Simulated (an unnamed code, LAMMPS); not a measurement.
# Local environments in glassy 69P2O5-27MgO-4Sc2O3 (mol %) (145 atoms)

Density of this cell: 2.50 g/cm³. The cell holds 145 atoms: 36 P, 7 Mg, 2 Sc and 100 O. Its edges and angles: a = 12.550 Å, b = 12.550 Å, c = 12.550 Å, α = 90.0°, β = 90.0°, γ = 90.0°. 145 atoms (36 P, 7 Mg, 2 Sc, 100 O) placed at random at 2.46 g/cm³, melted at 4000 K for 10 ps at fixed volume with the Morse and Coulomb pair potential with partial charges (Pedone, Malavasi, Menziani, Cormack and Segre, J. Phys. Chem. B 110, 11780 (2006)). Quenched from 4000 K to 300 K at 25 K/ps and fixed volume, held 10 ps at zero pressure.

Computed with the unnamed code: Kohn-Sham DFT, PBE, PAW (set soft_2), plane waves; cutoff 420 eV, Γ point, fixed occupations. Geometry: the geometry as built.

The whole cell was solved; only parts of it are printed.

A closer look about P27, which has 5 bonded neighbours where the commonest count for P is 4: 25 atoms, nearest first, numbered in the order of the input, with positions taken from that point.

```csv
atom,x,y,z,distance (Å),bonds,Löwdin charge (e),Fx,Fy,Fz (eV/Å)
P27,0.00,0.00,0.00,0.00,5,2.16,4.85,1.91,-1.31
O138,1.21,0.58,-0.72,1.52,1,-0.84,-0.95,-0.72,0.44
O80,0.11,-0.88,1.30,1.58,2,-0.73,-0.12,-1.08,-2.56
O120,-1.44,0.44,-0.53,1.60,2,-0.73,-2.00,0.52,0.00
O63,-0.08,1.41,1.11,1.80,2,-0.78,-1.43,-1.45,0.48
O78,-0.08,-1.39,-1.14,1.80,2,-0.77,-1.29,-1.13,-0.21
P36,-0.01,-1.15,2.86,3.08,4,2.19,-1.63,4.15,3.23
P16,-2.72,0.40,-1.43,3.10,4,2.29,0.95,-4.23,1.01
P12,0.86,-2.22,-2.05,3.14,4,2.23,-1.81,0.55,2.64
P24,0.18,2.81,1.54,3.21,4,2.23,2.57,0.23,-3.73
O121,2.12,-2.47,-1.25,3.49,3,-0.82,1.78,-0.95,0.34
O84,3.04,-1.26,1.42,3.58,2,-0.77,-0.95,-0.67,-1.58
O116,1.23,-1.16,-3.18,3.60,2,-0.72,0.66,1.33,-1.70
O71,-2.16,0.96,-2.78,3.65,2,-0.68,0.17,0.65,-1.27
O59,0.56,0.01,3.63,3.67,1,-0.89,-0.07,-0.16,-0.17
O134,-1.50,-1.36,3.13,3.73,2,-0.99,-0.11,-0.57,-0.47
O144,-2.32,-2.90,0.64,3.77,2,-0.93,-1.81,0.01,0.20
O72,-3.27,-0.98,-1.67,3.80,2,-0.88,0.29,1.01,0.01
O128,1.53,3.33,1.11,3.83,1,-0.78,-1.99,-0.08,0.88
O118,-0.06,-3.80,0.62,3.85,2,-0.82,0.23,-0.79,0.46
O102,0.19,3.51,-1.72,3.91,1,-0.89,-0.13,0.59,-0.51
O126,-1.20,3.53,1.20,3.92,2,-0.76,0.78,0.11,-1.54
O143,-3.75,1.12,-0.52,3.94,2,-0.70,-0.33,0.85,-2.68
O69,0.85,-2.38,3.09,3.99,2,-0.76,1.32,-1.73,0.30
Sc44,2.43,-3.15,0.67,4.03,6,1.34,-0.81,1.04,1.94
```

The column of bonds counts only the pairs O-P within 2.11 Å, O-Mg within 2.48 Å, O-Sc within 2.76 Å; other neighbours, such as metal atoms beside each other in a compound, aren't counted, and periodic images can show an atom twice.

A closer look about P7, which bears the longest force: 34 atoms, nearest first, numbered in the order of the input, with positions taken from that point.

```csv
atom,x,y,z,distance (Å),bonds,Löwdin charge (e),Fx,Fy,Fz (eV/Å)
P7,0.00,0.00,0.00,0.00,4,2.17,5.13,-2.80,-2.35
O135,0.17,-1.19,-0.93,1.52,1,-0.77,0.13,2.65,1.32
O131,-1.43,-0.11,0.54,1.53,2,-0.70,-4.17,1.08,1.99
O100,0.47,1.51,-0.28,1.60,2,-0.71,0.10,-2.33,1.42
O139,0.96,-0.30,1.31,1.65,2,-0.76,-1.49,-0.66,-0.58
O74,-1.46,0.73,-2.05,2.62,1,-0.82,0.83,-0.21,-2.05
P10,-2.77,-0.86,0.84,3.02,4,2.32,1.28,-1.11,-1.30
P30,0.30,3.04,-0.67,3.13,4,2.20,-1.58,1.55,-4.80
P19,1.95,-0.28,2.57,3.24,4,2.25,1.48,1.74,-2.67
O87,-2.32,-1.96,1.83,3.55,2,-0.72,-1.20,1.49,0.16
O51,2.27,-2.82,0.28,3.63,2,-0.89,-0.95,-1.21,-0.65
O60,-1.02,3.51,-0.10,3.65,2,-0.97,-0.95,-0.24,0.80
O91,-3.30,-1.59,-0.41,3.68,2,-0.68,-0.09,2.07,1.19
P18,-1.25,0.39,-3.52,3.76,4,2.22,-3.03,-0.30,4.58
O101,2.89,0.81,2.29,3.78,1,-0.85,0.45,0.11,0.35
O81,-0.16,-0.71,-3.76,3.83,2,-0.72,2.64,-0.45,0.67
O47,0.51,3.11,-2.19,3.83,1,-0.90,-0.07,-0.39,1.34
O123,2.84,-1.73,-2.00,3.88,2,-0.95,-0.37,1.93,-0.90
O122,1.07,-0.04,3.76,3.91,2,-0.76,0.91,0.18,0.83
O114,3.69,1.27,-0.64,3.95,2,-0.85,0.83,0.37,0.96
O137,-3.68,0.17,1.55,4.00,2,-0.68,-0.88,0.05,-1.32
O82,-0.34,-3.47,2.17,4.11,2,-0.90,0.16,0.84,0.80
P34,2.63,-2.95,-1.18,4.13,4,2.22,0.91,1.78,1.34
O75,1.37,4.00,-0.11,4.23,2,-0.73,1.04,1.30,1.27
O142,2.68,-1.63,2.86,4.24,2,-0.75,-0.83,0.04,-0.62
Mg43,3.62,0.10,-2.37,4.33,4,1.66,0.40,-0.36,0.58
O94,-0.97,1.12,4.19,4.44,2,-0.77,-1.56,2.42,-1.02
P22,-1.82,-3.35,2.38,4.50,4,2.22,3.80,-1.84,-1.49
O107,-0.89,-1.34,4.33,4.62,2,-0.97,-1.46,-2.66,-0.47
P11,-0.20,-0.08,4.68,4.69,4,2.21,-0.81,-0.46,2.34
O108,1.66,-3.94,-1.94,4.70,2,-0.73,-1.56,-1.33,2.09
O50,-0.88,1.71,-4.30,4.71,2,-0.69,0.87,2.11,-0.86
Mg39,1.16,-4.41,1.20,4.71,4,1.64,0.81,0.30,-0.07
O56,-3.10,2.07,2.99,4.77,2,-0.73,-0.47,0.04,-0.17
```

The column of bonds counts only the pairs O-P within 2.11 Å, O-Mg within 2.48 Å, O-Sc within 2.76 Å; other neighbours, such as metal atoms beside each other in a compound, aren't counted, and periodic images can show an atom twice.

A closer look about Sc45, one of the 2 Sc atoms: 22 atoms, nearest first, numbered in the order of the input, with positions taken from that point.

```csv
atom,x,y,z,distance (Å),bonds,Löwdin charge (e),Fx,Fy,Fz (eV/Å)
Sc45,0.00,0.00,0.00,0.00,5,1.43,1.54,0.50,0.08
O94,0.67,-1.85,-0.13,1.97,2,-0.77,-1.56,2.42,-1.02
O140,0.66,0.18,1.93,2.05,2,-0.72,0.56,-0.10,0.77
O109,-1.31,1.63,0.15,2.09,2,-0.81,2.23,-1.06,-0.81
O56,-1.46,-0.90,-1.33,2.17,2,-0.73,-0.47,0.04,-0.17
O97,2.02,0.77,-0.73,2.29,2,-0.82,-3.30,-0.71,-0.42
P11,1.44,-3.04,0.37,3.39,4,2.21,-0.81,-0.46,2.34
P4,-2.52,-1.91,-1.49,3.50,4,2.28,1.75,-1.35,1.77
P3,-2.49,2.41,0.61,3.52,4,2.20,-2.37,-2.00,0.97
P20,1.27,0.07,3.31,3.54,4,2.31,-2.26,-0.41,-1.68
O138,-2.67,-1.35,1.97,3.58,1,-0.84,-0.95,-0.72,0.44
P23,3.26,1.60,-0.68,3.69,4,2.22,1.94,-1.83,1.76
O96,1.83,-2.89,1.79,3.86,1,-0.90,0.86,0.53,0.63
O122,2.71,-3.01,-0.56,4.09,2,-0.76,0.91,0.18,0.83
O116,-2.65,-3.09,-0.49,4.10,2,-0.72,0.66,1.33,-1.70
O102,-3.69,1.58,0.97,4.13,1,-0.89,-0.13,0.59,-0.51
O50,0.76,-1.25,3.94,4.20,2,-0.69,0.87,2.11,-0.86
O55,2.97,3.01,-0.10,4.23,2,-0.76,-0.28,1.48,-1.80
O129,-3.88,-1.15,-1.43,4.29,2,-0.69,-0.75,-0.31,-0.46
O130,-2.06,3.32,1.80,4.31,2,-0.76,1.44,0.74,0.19
O93,2.82,0.00,3.27,4.32,2,-0.69,-0.25,0.46,-0.58
O117,0.94,1.47,3.95,4.32,2,-0.68,1.35,-1.58,-1.09
```

The column of bonds counts only the pairs O-P within 2.11 Å, O-Mg within 2.48 Å, O-Sc within 2.76 Å; other neighbours, such as metal atoms beside each other in a compound, aren't counted, and periodic images can show an atom twice.

A closer look about O132, whose charge lies farthest from its element's mean: 34 atoms, nearest first, numbered in the order of the input, with positions taken from that point.

```csv
atom,x,y,z,distance (Å),bonds,Löwdin charge (e),Fx,Fy,Fz (eV/Å)
O132,0.00,0.00,0.00,0.00,3,-1.06,-0.91,2.55,-2.15
P3,0.45,-1.03,1.06,1.55,4,2.20,-2.37,-2.00,0.97
Mg38,-1.93,-0.43,-0.45,2.03,4,1.64,-0.33,-1.43,0.85
Mg41,-0.16,1.99,-0.55,2.07,4,1.64,0.77,0.97,0.18
O130,0.88,-0.12,2.25,2.42,2,-0.76,1.44,0.74,0.19
O102,-0.75,-1.87,1.42,2.47,1,-0.89,-0.13,0.59,-0.51
O109,1.63,-1.82,0.61,2.52,2,-0.81,2.23,-1.06,-0.81
O54,-2.83,0.58,1.08,3.09,2,-0.91,0.09,0.14,-0.02
O104,-2.01,0.25,-2.35,3.10,2,-0.93,0.26,-0.38,0.79
O111,2.09,2.46,-0.18,3.23,3,-0.94,-1.23,0.15,0.66
O48,-2.34,-2.41,-0.97,3.49,2,-0.85,0.66,0.52,0.48
O70,2.28,1.70,-2.47,3.77,2,-0.78,-2.67,-0.19,1.22
P13,1.16,0.72,3.53,3.78,4,2.22,-3.79,-1.18,2.40
O61,-0.66,3.72,0.50,3.81,2,-0.90,-0.11,-0.78,-0.60
O53,-0.70,3.13,-2.16,3.87,2,-0.96,2.40,-3.11,1.63
O112,1.64,2.07,3.08,4.06,3,-0.86,1.41,2.02,-1.63
O119,1.46,-0.09,-3.89,4.15,2,-0.96,-0.47,-0.38,0.17
P22,2.76,2.78,-1.48,4.19,4,2.22,3.80,-1.84,-1.49
P31,-3.69,0.88,2.27,4.42,4,2.26,-0.03,-0.73,-0.84
O86,-0.06,0.72,4.40,4.46,1,-0.83,1.30,0.16,-0.43
P26,-2.52,-0.17,-3.70,4.48,4,2.26,-1.21,0.47,2.07
Mg37,2.86,3.12,1.53,4.50,5,1.64,1.79,0.47,-0.70
Sc45,2.94,-3.45,0.45,4.55,5,1.43,1.54,0.50,0.08
P9,-2.35,-3.88,-0.91,4.63,4,2.30,-1.45,1.30,-0.97
O56,1.48,-4.35,-0.88,4.67,2,-0.73,-0.47,0.04,-0.17
P14,2.27,1.18,-3.97,4.72,4,2.21,-0.27,-0.69,-0.78
O128,0.59,-2.05,4.25,4.76,1,-0.78,-1.99,-0.08,0.88
O129,-0.94,-4.59,-0.98,4.79,2,-0.69,-0.75,-0.31,-0.46
O77,-1.69,-1.32,-4.32,4.82,2,-0.73,-0.17,1.73,-0.29
O136,-3.01,1.90,3.25,4.82,2,-0.72,-0.93,-0.84,-0.48
O92,-3.22,3.31,-1.57,4.88,2,-0.76,1.29,-1.24,-0.52
O46,2.40,0.06,4.28,4.90,2,-0.73,2.01,-0.46,-0.27
O83,-3.66,-0.37,3.25,4.91,2,-0.72,-0.54,-0.44,-0.57
P1,-1.97,3.84,-2.39,4.93,4,2.20,-1.02,3.67,-1.42
```

The column of bonds counts only the pairs O-P within 2.11 Å, O-Mg within 2.48 Å, O-Sc within 2.76 Å; other neighbours, such as metal atoms beside each other in a compound, aren't counted, and periodic images can show an atom twice.

Neighbours are counted within 2.11 Å (O-P), 2.48 Å (O-Mg), 2.76 Å (O-Sc).

Length of the force by element and coordination:

```csv
element,coordination,atoms,mean length of the force (eV/Å),spread,least,most
Mg,all,7,1.23,0.522,0.428,1.98
Mg,4,6,1.11,0.457,0.428,1.69
Mg,5,1,1.98,0,1.98,1.98
O,all,100,1.80,0.947,0.171,4.75
O,1,17,1.44,0.809,0.235,2.96
O,2,78,1.85,0.959,0.171,4.75
O,3,5,2.33,0.762,1.40,3.46
P,all,36,3.62,1.28,1.07,6.30
P,4,32,3.59,1.31,1.07,6.30
P,5,4,3.84,0.930,2.88,5.37
Sc,all,2,1.98,0.359,1.62,2.34
Sc,5,1,1.62,0,1.62,1.62
Sc,6,1,2.34,0,2.34,2.34
```

Löwdin charges by element and coordination (they lack the spilled electrons, 0.100 e an atom on average):

```csv
element,coordination,atoms,mean charge (e),spread,least,most
Mg,all,7,1.65,0.0091,1.64,1.66
Mg,4,6,1.65,0.0089,1.64,1.66
Mg,5,1,1.64,0,1.64,1.64
O,all,100,-0.804,0.0901,-1.06,-0.677
O,1,17,-0.856,0.044,-0.915,-0.767
O,2,78,-0.786,0.0888,-0.986,-0.677
O,3,5,-0.909,0.0843,-1.06,-0.816
P,all,36,2.24,0.0434,2.16,2.33
P,4,32,2.24,0.0412,2.17,2.33
P,5,4,2.19,0.0271,2.16,2.23
Sc,all,2,1.39,0.0411,1.34,1.43
Sc,5,1,1.43,0,1.43,1.43
Sc,6,1,1.34,0,1.34,1.34
```

The quench rate of 25 K/ps is many orders above laboratory rates, so the cell is likely richer in defects and strain than a real sample. The force components of 1.5 eV/Å r.m.s. hold both thermal displacement and the mismatch between the potential that made the cell and DFT. The network of bonds at the start is that of the classical potential that made the cell, and needn't be the one that DFT or experiment would give. Only the Γ point is sampled, in a cell whose shortest periodic width is 13 Å. The Löwdin charges lack the electrons that the projection spills, 0.100 e an atom on average.

Cost of the run (unnamed code, SCF and DOS, PBE, Mg7Sc2P36O100, 145 atoms, k-mesh 1×1×1, cutoff 420 eV): 12 s of wall time on 8 threads of AMD EPYC 9R45 (Zen 5), shared host.

[Logs are printed without paths, hosts, clocks, repeated set-up lines and the standing remarks that a program may print on its own settings, such as how far it seeks lower states.]

[Hosts, paths, dates, database ids (printed as entryN), source tags and the programs' standing remarks are cut or masked in the printed files.]
